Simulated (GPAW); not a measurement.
# A GW chain in GPAW: ZnCdSe2 (P3m1)

Wanted: ground state, empty states, screening and self-energy for ZnCdSe2 (P3m1).

Program: GPAW 26.7.0. Level of theory: LDA and many-body steps on it, plane waves. Results are calculated unless marked as measured.

## (1) The starting structure

Symmetry: P3m1, No. 156, trigonal system. The conventional cell has a = 4.225 Å, b = 4.225 Å, c = 6.925 Å, α = 90.00°, β = 90.00°, γ = 120.00°. Nearest to Zn lie 4 Se at 2.48 to 2.55 Å. Nearest to Cd lie 4 Se at 2.64 to 2.69 Å. Nearest to Se lie 3 Zn at 2.55 Å and 1 Cd at 2.69 Å. Se has 1 Zn at 2.48 Å and 3 Cd at 2.64 Å nearest. Farther neighbours and most contacts between anions are not listed.

The cell and positions are those that the Materials Project relaxed with its own functionals (PBE, PBE+U or r2SCAN), kept fixed.

## (2) Ground state

This step: GPAW 26.7.0; DFT, LDA, plane waves, PAW.

The ground-state density comes first.

File run.py:

```python
import json
import numpy as np
from gpaw.mpi import world
from ase import Atoms
from gpaw import GPAW, PW, FermiDirac

atoms = Atoms(['Zn', 'Cd', 'Se', 'Se'],
    cell=[[4.2249685155, 0.0000000000, 0.0000000000],
      [-2.1124842577, 3.6589300646, 0.0000000000],
      [0.0000000000, 0.0000000000, 6.9253340000]],
    scaled_positions=[[0.0000000000, 0.0000000000, 0.0001260000],
      [0.6666666667, 0.3333333333, 0.4971380000],
      [0.6666666667, 0.3333333333, 0.1085400000],
      [0.0000000000, 0.0000000000, 0.6421960000]],
    pbc=(True, True, True))
calc = GPAW(mode=PW(600),
    xc='LDA',
    kpts={'size': (6, 6, 4), 'gamma': True},
    occupations=FermiDirac(0.001),
    nbands=-8,
    convergence={'density': 1e-6, 'bands': -3},
    maxiter=100,
    txt='gs.txt')
atoms.calc = calc
res = {'energy': atoms.get_potential_energy()}
kpts = calc.get_ibz_k_points()
res['kpts'] = kpts
res['eigenvalues'] = [calc.get_eigenvalues(kpt=k) for k in range(len(kpts))]
res['n_electrons'] = calc.get_number_of_electrons()
calc.write('gs.gpw')

if world.rank == 0:
    with open('result.json', 'w') as f:
        json.dump(res, f, default=lambda x: x.tolist())
```

Command:

```
$ mpirun -n 4 gpaw python run.py
```

Numbers of over 12 decimals in the logs are rounded to 6 here.

The program printed:

```text
__  _  _
 | _ |_)|_||  |
 |__||  | ||/\| - 26.7.0

Input parameters:
  mode=PW(ecut=600.0),
  convergence={'density': 1e-06, 'bands': -3},
  kpts=MonkhorstPack(size=(6, 6, 4), gamma=True),
  maxiter=100,
  nbands=-8,
  occupations=Occupations(name='fermi-dirac', width=0.001, fixmagmom=False),
  xc=XC(name='LDA')
  [... matrices ...]
Diagonalizing LCAO Hamiltonian
Converting LCAO to pw mode

       Se
             Cd

             Se
       Zn

Atoms  # Å, Bohr magnetons
|   | symbol |        x |        y |        z |    initial magnetic moments |
| 0 |     Zn | 0.000000 | 0.000000 | 0.000873 | ( 0.0000,  0.0000,  0.0000) |
| 1 |     Cd | 2.112484 | 1.219643 | 3.442847 | ( 0.0000,  0.0000,  0.0000) |
| 2 |     Se | 2.112484 | 1.219643 | 0.751676 | ( 0.0000,  0.0000,  0.0000) |
| 3 |     Se | 0.000000 | 0.000000 | 4.447422 | ( 0.0000,  0.0000,  0.0000) |

Unit cell  # Å
| periodic |         x |        y |        z |  lengths |     angles |
|      yes |  4.224969 | 0.000000 | 0.000000 | 4.224969 |  90.000000 |
|      yes | -2.112484 | 3.658930 | 0.000000 | 4.224969 |  90.000000 |
|      yes |  0.000000 | 0.000000 | 6.925334 | 6.925334 | 120.000000 |

Number of symmetries: 6
Symmetry operations  # r_c * U_cc + t_c -> r_c
|   | kind |            matrix            |
| 0 |  σ   |  1, 1, 0,  0,-1, 0,  0, 0, 1 |
| 1 |  E   |  1, 0, 0,  0, 1, 0,  0, 0, 1 |
| 2 |  C3  |  0, 1, 0, -1,-1, 0,  0, 0, 1 |
| 3 |  σ   |  0,-1, 0, -1, 0, 0,  0, 0, 1 |
| 4 |  σ   | -1, 0, 0,  1, 1, 0,  0, 0, 1 |
| 5 |  C3  | -1,-1, 0,  1, 0, 0,  0, 0, 1 |

BZ-sampling:
  Number of BZ points: 144
  Number of IBZ points: 24

  Monkhorst-Pack size: [6, 6, 4]
  Monkhorst-Pack shift: [0.083333, 0.083333, 0.125]

K-points  # in reciprocal-cell coordinates
|     |                                coordinates |     weight |
|   0 | (  0.00000000,   0.00000000,   0.00000000) | 0.00694444 |
|   1 | (  0.00000000,   0.00000000,   0.25000000) | 0.01388889 |
|   2 | (  0.00000000,   0.00000000,   0.50000000) | 0.00694444 |
|   3 | (  0.16666667,   0.00000000,  -0.25000000) | 0.04166667 |
|   4 | (  0.16666667,   0.00000000,   0.00000000) | 0.04166667 |
|   5 | (  0.16666667,   0.00000000,   0.25000000) | 0.04166667 |
|   6 | (  0.16666667,   0.00000000,   0.50000000) | 0.04166667 |
|   7 | (  0.33333333,  -0.16666667,   0.00000000) | 0.04166667 |
|   8 | (  0.33333333,  -0.16666667,   0.25000000) | 0.08333333 |
|   9 | (  0.33333333,  -0.16666667,   0.50000000) | 0.04166667 |
| ... |                                            |            |
|  23 | (  0.50000000,   0.50000000,   0.50000000) | 0.02083333 |

Plane wave coefficients: 3616
Cutoff: 600.0 eV

Spin-components: 1 (collinear spins)
Bands:           26
Projectors:      22
Spin-degeneracy: 2
Datatype:        complex128

  Storage: CPU
  Wave functions: 35_912_448 bytes (8_978_112 per core)
  Projectors: 41_437_440 bytes (10_359_360 per core)
  [... matrices ...]
Parallelization:
  kpt:    4
  domain: 1
  band:   1

Density:
  Valence electrons: 36.0
  Components: 1
  Grid points: [24 24 40]
  Charge: 0.0  # |e|

Potential:
  Grid points: [24 24 40]

species:
  Zn:
    name:    Zinc
    Z:       30.0
    valence: 12
    core:    18
    charge:  0.0  # [|e|]
    compensation charges:
      type: gauss
      rc: 0.37  # [Å]
      lmax: 2
    cutoffs:
      filter: 2.14  # [Å]
      core: 2.28  # [Å]
    projectors
    | kind |    occ | energy [eV] | rcut [Å] |
    |   4s |  2.000 |      -6.218 |    1.286 |
    |   4p |  0.000 |      -1.230 |    1.270 |
    |   3d | 10.000 |     -10.426 |    1.180 |
    |    s |        |      20.994 |    1.286 |
    |    p |        |      25.981 |    1.270 |
    |    d |        |      16.786 |    1.180 |

    Using partial waves for Zn as LCAO basis

  Cd:
    name:    Cadmium
    Z:       48.0
    valence: 12
    core:    36
    charge:  0.0  # [|e|]
    compensation charges:
      type: gauss
      rc: 0.38  # [Å]
      lmax: 2
    cutoffs:
      filter: 2.12  # [Å]
      core: 2.62  # [Å]
    projectors
    | kind |    occ | energy [eV] | rcut [Å] |
    |   5s |  2.000 |      -5.950 |    1.191 |
    |   5p |  0.000 |      -1.328 |    1.228 |
    |   4d | 10.000 |     -11.904 |    1.164 |
    |    s |        |      21.261 |    1.191 |
    |    p |        |      25.883 |    1.228 |
    |    d |        |      15.307 |    1.164 |

    Using partial waves for Cd as LCAO basis

  Se:
    name:    Selenium
    Z:       34.0
    valence: 6
    core:    28
    charge:  0.0  # [|e|]
    compensation charges:
      type: gauss
      rc: 0.27  # [Å]
      lmax: 2
    cutoffs:
      filter: 1.77  # [Å]
      core: 2.67  # [Å]
    projectors
    | kind |    occ | energy [eV] | rcut [Å] |
    |   4s |  2.000 |     -17.472 |    0.847 |
    |   4p |  4.000 |      -6.656 |    1.005 |
    |    s |        |       9.739 |    0.847 |
    |    p |        |      20.555 |    1.005 |
    |    d |        |       0.000 |    0.847 |

    Using partial waves for Se as LCAO basis

Reference energy: -332858.215637  # eV

eigensolver:
  PPCG
  Converge bands: -3
  niter=2

density mixing:
  MSR1-Mixer
  Pratt-step length: 0.05
  Maximum mixing coefficient: 0.75
  Old densities: 10
  SVD Regularization: 0.005
  Good broyden scale: 1.0
  Trust region scale: 1.0
  Backstep threshold: 4.0
  History deletion threshold: 6.0
  Fourier metric: weight=20.0, sigma=0.015

occupation numbers:
  Fermi-Dirac:
    width: 0.0010  # eV

poisson solver:
  ecut: 4800.0  # eV

xc functional:
  name: None

Initialization done in: 0.976 s

convergence criteria:
- Maximum integral of absolute [dens]ity change: 1e-06 electrons / valence electron
- Maximum [total energy] change in last 3 cyles: 0.0005 eV / valence electron
- Maximum integral of absolute [eigenst]ate change: 4e-08 eV^2 / valence electron
maximum number of iterations: 100

SCF iterations
|iter     |     time |      energy | eigst |  dens |
|iter:   1|  |  -14.770174 | +0.98 |       |
|iter:   2|  |  -14.636568 | -1.07 | -1.22 |
|iter:   3|  |  -14.166206 | -1.20 | -1.27 |
|iter:   4|  |  -14.155535 | -2.36 | -1.81 |
|iter:   5|  |  -14.153247c| -2.97 | -2.25 |
|iter:   6|  |  -14.152199c| -3.67 | -2.61 |
|iter:   7|  |  -14.152204c| -4.77 | -3.27 |
|iter:   8|  |  -14.152206c| -6.31 | -3.64 |
|iter:   9|  |  -14.152206c| -7.12 | -4.11 |
|iter:  10|  |  -14.152206c| -7.40 | -5.09 |
|iter:  11|  |  -14.152206c| -7.73c| -5.48 |
|iter:  12|  |  -14.152206c| -8.48c| -6.12c|

Converged in 12 steps
SCF loop duration: 7.684 s (0.640 s/step)
Energy contributions relative to reference atoms: (reference = -332858.215637)
  [... matrices ...]
Energy contributions:
  Kinetic:          19.001562
  Coulomb:         -17.472912
  Zero:              0.033796
  External:          0.000000
  Xc:              -15.714653
  Entropy:          -0.000000
  Spinorbit:         0.000000
  ----------------------------
  Free energy:     -14.152206
  Extrapolated:    -14.152206

dipole moment: (-9.179938, -21.964128, -18.715618)  # |e|*Ang

Fermi level: 3.004
Eigenvalues  # (at kpt = [0.000, 0.000, 0.000])
| band index |      eig [eV] | occ [0-2] |
|          0 |        -9.780 |     2.000 |
|        ... |               |           |
|         10 |        -3.250 |     2.000 |
|         11 |        -3.250 |     2.000 |
|         12 |        -1.680 |     2.000 |
|         13 |         2.075 |     2.000 |
|         14 |         2.075 |     2.000 |
|         15 |         2.785 |     2.000 |
|         16 |         2.970 |     2.000 |
|         17 |         2.970 |     2.000 |
|         18 |         3.364 |     0.000 |
|         19 |         4.973 |     0.000 |
|         20 |         8.510 |     0.000 |
|         21 |         8.510 |     0.000 |
|         22 |         8.760 |     0.000 |
|         23 |         9.928 |     0.000 |
|         24 |         9.928 |     0.000 |
|         25 |        10.883 |     0.000 |

Gap: 0.394 eV
Transition (v -> c):
  (s=0, k=0, n=17, [0.00, 0.00, 0.00]) -> (s=0, k=0, n=18, [0.00, 0.00, 0.00])
No difference between direct/indirect transitions
# Writing to gs.gpw (mode='')
  [... matrices ...]
```

Elapsed: 10 s, on 4 MPI ranks of Arm Neoverse V2, shared host; peak memory 0.8 GiB.

Numbers from this step:

| Quantity | Value |
| --- | --- |
| total energy | -14.15 eV |
| gap | 0.3943 eV |
| k of the valence top | 0, 0, 0 |
| k of the conduction bottom | 0, 0, 0 |
| least direct gap | 0.3943 eV |

The gap is direct, at Γ.

## (3) Empty states on the mesh, 3×3×2 mesh, 95 bands

The sums over transitions need many empty states on a uniform mesh; this step solves for them.

File run.py:

```python
import json
import numpy as np
from gpaw.mpi import world
from gpaw import GPAW

calc = GPAW('gs.gpw').fixed_density(kpts={'size': (3, 3, 2), 'gamma': True},
    nbands=110,
    convergence={'bands': 95},
    txt='nscf.txt')
calc.write('full.gpw', mode='all')
res = {}
kpts = calc.get_ibz_k_points()
res['kpts'] = kpts
res['eigenvalues'] = [calc.get_eigenvalues(kpt=k) for k in range(len(kpts))]
res['n_electrons'] = calc.get_number_of_electrons()

if world.rank == 0:
    with open('result.json', 'w') as f:
        json.dump(res, f, default=lambda x: x.tolist())
```

Command:

```
$ mpirun -n 4 gpaw python run.py
```

The program printed:

```text
Diagonalizing LCAO Hamiltonian
Converting LCAO to pw mode
convergence criteria:
- Maximum integral of absolute [eigenst]ate change: 4e-08 eV^2 / valence electron
maximum number of iterations: 100

SCF iterations
|iter     |     time |      energy | eigst |  dens |
|iter:   1|  |             | +4.20 |       |
|iter:   2|  |             | +2.90 |       |
|iter:   3|  |             | +1.80 |       |
[...]
|iter:  16|  |             | -6.29 |       |
|iter:  17|  |             | -6.94 |       |
|iter:  18|  |             | -7.51c|       |
SCF steps: 18
  __  _  _
 | _ |_)|_||  |
 |__||  | ||/\| - 26.7.0

Input parameters:
  mode=PW(ecut=600.0),
  convergence={'bands': 95},
  gpts=array([24, 24, 40]),
  kpts=MonkhorstPack(size=(3, 3, 2), gamma=True),
  maxiter=100,
  nbands=110,
  occupations=Occupations(name='fermi-dirac', width=0.001, fixmagmom=False),
  parallel={},
  xc=XC(name='LDA')
# Writing to full.gpw (mode='all')
  [... matrices ...]

timing:  # [seconds]
  Total: 0.049  # ━━━━━━━━━━━━━━━━━━━━━━━━━━━━━━━━━━━━━━━━━━━━━━━━━━━━━━━━━━━
```

Run time: 19 s. Hardware: 4 MPI ranks; peak memory 0.8 GiB.

This step gave:

| Quantity | Value |
| --- | --- |
| gap | 0.3943 eV |
| k of the valence top | 0, 0, 0 |
| k of the conduction bottom | 0, 0, 0 |
| least direct gap | 0.3943 eV |
| k points computed | 6 |
| lowest point of the top converged band, above the valence top | 40.02 eV |

On this mesh the gap is 0.394 eV.

## (4) Screening and self-energy, 3×3×2 mesh, 85 bands, screening to 50 eV

G0W0 replaces the xc potential by the self-energy, built once from these orbitals. Only a window of levels is corrected, while the sums run over the empty bands that the input names.

This step: G0W0 on LDA, plane waves, PAW.

File run.py:

```python
import json
import numpy as np
from gpaw.mpi import world
from gpaw.response.g0w0 import G0W0

gw = G0W0('full.gpw',
    filename='gw',
    kpts=[0],
    bands=(16, 20),
    ecut=50,
    nbands=85,
    integrate_gamma='WS',
    ppa=True)
gw.calculate()
res = {mode: {k: v for k, v in r.items() if k != 'sigma_eskwn'}
       for mode, r in gw.all_results.items()}

if world.rank == 0:
    with open('result.json', 'w') as f:
        json.dump(res, f, default=lambda x: x.tolist())
```

Command:

```
$ mpirun -n 4 gpaw python run.py
```

The program printed:

```text
Using integrator: PointIntegrator
FrequencyGridDescriptor(from 0.000+0.000j to 0.000+27.211j eV, 2 points)
Nonperiodic BCs:  [False False False]
Using integrator: PointIntegrator
FrequencyGridDescriptor(from 0.000+0.000j to 0.000+27.211j eV, 2 points)
Nonperiodic BCs:  [False False False]
  ___  _ _ _
 |   || | | |
 | | || | | |
 |__ ||_____|
 |___|

BZ k-points: Symmetries present (total): 6

  [... matrices ...]
18 k-points: 3 x 3 x 2 Monkhorst-Pack grid + [0.000000,0.000000,1/4]
6 k-points in the irreducible part of the Brillouin zone
       k-points in crystal coordinates                weights
   0:     0.00000000    0.00000000    0.00000000          1/18
   1:     0.00000000    0.00000000    0.50000000          1/18
   2:     0.33333333    0.00000000    0.00000000          6/18
   3:     0.33333333    0.00000000    0.50000000          6/18
   4:     0.33333333    0.33333333    0.00000000          2/18
   5:     0.33333333    0.33333333    0.50000000          2/18

Distributing spins, k-points and bands (1 x 1 x 4) over 4 processes
Number of blocks: 1

Quasi particle states:
k-points (IBZ indices): [0]
Band range: (16, 20)
  [... matrices ...]
Computational parameters:
Plane wave cut-off: 50 eV
Number of bands: 85
Coulomb cutoff: None
Broadening: 0.1 eV

fxc modes: GW
Kernel: RPA
Using Godby-Needs plasmon-pole approximation:
  Fitting energy: i*E0, E0 = 1.000 Hartree
Summing all q:

Calculating screened Coulomb potential
No Coulomb truncation
FrequencyGridDescriptor(from 0.000+0.000j to 0.000+27.211j eV, 2 points)
Removing empty qpoint cache files...

Calculating chi0 body with:
    Ground state adapter containing:
    Number of spins: 1
    Number of kpoints: 18
    Number of irreducible kpoints: 6
    Number of completely occupied states: 18
    Number of partially occupied states: 18
    Occupied states memory: 6.328125 M / cpu

    Linear response parametrization:
    q_c: [0.0, 0.0, 0.0]
    Number of frequency points: 2
    Planewave cutoff: 50.0
    Number of bands: 85
    Number of planewaves: 97
    Broadening (eta): 1e-06
    comm.size: 4
    kncomm.size: 4
    blockcomm.size: 1

    Memory estimate of potentially large arrays:
        chi0_wGG: 0.287140 M / cpu
Integrating chi0 body.

Symmetries of q_c:
    Direct symmetries (Uq -> q): 6
    Indirect symmetries (TUq -> q): 6
In total 12 allowed symmetries.

  [... matrices ...]
6 groups of equivalent kpoints. 66.666667% reduction.

Integral kind: response function
Integrating chi0 head and wings.

Symmetries of q_c:
    Direct symmetries (Uq -> q): 6
    Indirect symmetries (TUq -> q): 6
In total 12 allowed symmetries.

  [... matrices ...]
6 groups of equivalent kpoints. 66.666667% reduction.

Integral kind: response function wings

Calculating chi0 body with:
    Ground state adapter containing:
    Number of spins: 1
    Number of kpoints: 18
    Number of irreducible kpoints: 6
    Number of completely occupied states: 18
    Number of partially occupied states: 18
    Occupied states memory: 6.328125 M / cpu

[... the further q-points ...]

Results:
f:      Occupation numbers
eps:     KS-eigenvalues [eV]
vxc:     KS vxc [eV]
exx:     Exact exchange [eV]
sigma:   Self-energies [eV]
dsigma:  Self-energy derivatives
Z:       Renormalization factors
qp:      QP-energies [eV]

k-point 0 (0): (0.000, 0.000, 0.000)                GW
band       f     eps     vxc     exx   sigma  dsigma       Z      qp
                                                                   GW
  16   1.000   2.970 -17.776 -20.279   2.590  -0.276   0.784   3.038
  17   1.000   2.970 -17.776 -20.279   2.589  -0.276   0.784   3.037
  18   0.000   3.364 -13.711  -9.326  -3.115  -0.247   0.802   4.382
  19   0.000   4.973 -13.120  -8.475  -3.421  -0.249   0.800   5.953
```

Wall time 12 s (4 MPI ranks); peak memory 1.4 GiB; 46 s of CPU time.

This step gave:

```
G0W0 gap on the points computed              : 1.345 eV
least direct G0W0 gap on the computed points : 1.345 eV
Z at the valence top                         : 0.7836
Z at the conduction bottom                   : 0.8018
starting gap on the mesh                     : 0.3943 eV
k of the valence top                         : 0, 0, 0
k of the conduction bottom                   : 0, 0, 0
```

The gap on the mesh goes from 0.39 eV to 1.34 eV, a correction of +0.95 eV.

Limits: finite bands, cutoff and mesh; no spin-orbit coupling; coarse k mesh. v1 is the top filled band, c1 the lowest empty one. The levels before and after the correction (eV, zero at the valence-band top of each column):

```
           conduction bottom  valence top
Kohn-Sham               0.39         0.00
     G0W0               1.34         0.00
```

```
             level  energy (eV)
Kohn-Sham  Γ v2-v1        0.000
Kohn-Sham     Γ c1        0.394
Kohn-Sham     Γ c2        2.003
     G0W0  Γ v2-v1        0.000
     G0W0     Γ c1        1.345
     G0W0     Γ c2        2.916
```

## (5) Where the time went

Times are wall times on 4 MPI ranks of Arm Neoverse V2, shared host, good to a factor of about two.

```
                     step  time  share  memory (GiB)
             ground state  10 s   25 %           0.8
 empty states on the mesh  19 s   46 %           0.8
screening and self-energy  12 s   29 %           1.4
```

## (6) What came out

```
LDA gap              : 0.39 eV, direct
G0W0 gap on the mesh : 1.34 eV
GW settings          : 3×3×2 mesh, 85 bands, screening to 50 eV, Godby-Needs plasmon pole
known limits         : not at the basis limit; no spin-orbit coupling; coarse k mesh
```

What this shows: G0W0 moves the gap on the mesh from 0.39 eV to 1.34 eV (+0.95 eV), with Z of 0.78 and 0.80 at the edges. Only 1 of the mesh's irreducible points was corrected, so a valley elsewhere could overtake. The dearest step here is «empty states on the mesh». Bands and cutoff are finite, so the gap is not at the basis limit. The miss can reach some tenths of an eV and take either sign; the mesh is an error of its own. These stock PAW sets were not made for GW; the filled d or f shell of Se lies in the frozen core, which bears on start and correction. In the G0W0 run levels were corrected at 1 k point alone, so a gap called «on the mesh» is the least over those, and an edge elsewhere would be missed. The 3×3×2 mesh is coarse for this cell, which bears on the long-range parts of exchange and screening. The many-body steps are scalar-relativistic: spin-orbit coupling is not in them.

[Paths, hosts, dates, memory and timing lines, banners, echoed tables and standing remarks are left out of the program output.]

[Logs are printed without paths, hosts, clocks, repeated set-up lines and the standing remarks that a program may print on its own settings, such as how far it seeks lower states.]

[Runs of the session that timed out or met a known fault of the program may be left out.]

[Hosts, paths, dates, database ids (printed as entryN), source tags and the programs' standing remarks are cut or masked in the printed files.]
